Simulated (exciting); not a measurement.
LuCuS2, space group P3m1, S K edge of atom 4, with 1 Cu at 2.28 Å and 3 Lu at 2.61 Å (distorted tetrahedral, site symmetry 3m); the tensor is averaged over the atoms equivalent by symmetry. Method: exciting, all-electron LAPW+lo, LDA, exchange and screened direct term (singlet BSE), 5×5×2 shifted k points, 33 conduction bands, |G+q| up to 3 bohr⁻¹, full RPA screening with nempty = 59, Lorentzian half width 0.45 eV.

```
Lu Cu S
1.0
     3.82995    0.00000    0.00000
    -1.91498    3.31684    0.00000
     0.00000    0.00000    6.06581
Lu Cu S
1 1 2
Direct
  0.33333 0.66667 0.00287
  0.66667 0.33333 0.39768
  0.00000 0.00000 0.26903
  0.66667 0.33333 0.77343
```

Energy from the Kohn–Sham onset, core level to the lowest empty state found on the meshes used; scaled to the maximum of the polarisation mean:

| E (eV) | curve 1 | curve 2 |
| --- | --- | --- |
| -3.5 | 0.02 | 0.03 |
| -3.0 | 0.03 | 0.04 |
| -2.5 | 0.04 | 0.05 |
| -2.0 | 0.05 | 0.06 |
| -1.5 | 0.06 | 0.09 |
| -1.0 | 0.10 | 0.16 |
| -0.5 | 0.19 | 0.35 |
| 0.0 | 0.36 | 0.45 |
| 0.5 | 0.49 | 0.48 |
| 1.0 | 0.58 | 0.69 |
| 1.5 | 0.65 | 0.86 |
| 2.0 | 0.74 | 1.03 |
| 2.5 | 0.91 | 1.18 |
| 3.0 | 0.97 | 0.86 |
| 3.5 | 0.93 | 0.69 |
| 4.0 | 0.71 | 0.55 |
| 4.5 | 0.58 | 0.53 |
| 5.0 | 0.64 | 0.85 |
| 5.5 | 0.67 | 1.10 |
| 6.0 | 0.67 | 0.81 |
| 6.5 | 0.66 | 0.66 |
| 7.0 | 0.59 | 0.59 |
| 7.5 | 0.56 | 0.53 |
| 8.0 | 0.56 | 0.43 |
| 8.5 | 0.45 | 0.41 |
| 9.0 | 0.38 | 0.41 |
| 9.5 | 0.35 | 0.33 |
| 10.0 | 0.31 | 0.30 |
| 10.5 | 0.30 | 0.28 |
| 11.0 | 0.29 | 0.30 |
| 11.5 | 0.26 | 0.36 |
| 12.0 | 0.22 | 0.33 |
| 12.5 | 0.22 | 0.31 |
| 13.0 | 0.30 | 0.41 |
| 13.5 | 0.32 | 0.42 |
| 14.0 | 0.33 | 0.40 |
| 14.5 | 0.30 | 0.36 |
| 15.0 | 0.30 | 0.34 |
| 15.5 | 0.31 | 0.29 |
| 16.0 | 0.34 | 0.25 |
| 16.5 | 0.33 | 0.24 |
| 17.0 | 0.30 | 0.26 |
| 17.5 | 0.27 | 0.27 |
| 18.0 | 0.21 | 0.23 |
| 18.5 | 0.19 | 0.22 |
| 19.0 | 0.17 | 0.21 |
| 19.5 | 0.17 | 0.18 |
| 20.0 | 0.18 | 0.15 |

Q: The curves are the diagonal elements of Im ε for ε ∥ c and ⊥ c. Which is which?

Curve 1: ε ⊥ c, maxima 3.2 eV (0.98), 6.2 eV (0.67) and 7.8 eV (0.58); 2 lower ones aren't listed. Curve 2: ε ∥ c, maxima 2.3 eV (1.21), 5.4 eV (1.12) and 8.7 eV (0.43); 3 lower ones aren't listed. A K edge probes the empty p states along ε, which follow the bonds' lengths and directions.

Wall times in the study that this comes from, which may hold more runs than are used here (exciting, LDA, LAPW, LuCuS2, 4 atoms, k-mesh 5×5×2), all on 2 MPI ranks of Arm Neoverse V1, shared host:

| run | empty bands | runs | wall time |
| --- | --- | --- | --- |
| SCF | – | 2 | 66 to 74 s each |
| core-level BSE | 33 | 1 | 34 min |

Each time is that of one step. Some steps read the files of earlier runs, which need not all be listed here.

[Banner, clock and machine lines of the logs are left out without a mark of their own.]

[Logs are printed without paths, hosts, clocks, repeated set-up lines and the standing remarks that a program may print on its own settings, such as how far it seeks lower states.]

[Hosts, paths, dates, database ids (printed as entryN), source tags and the programs' standing remarks are cut or masked in the printed files.]
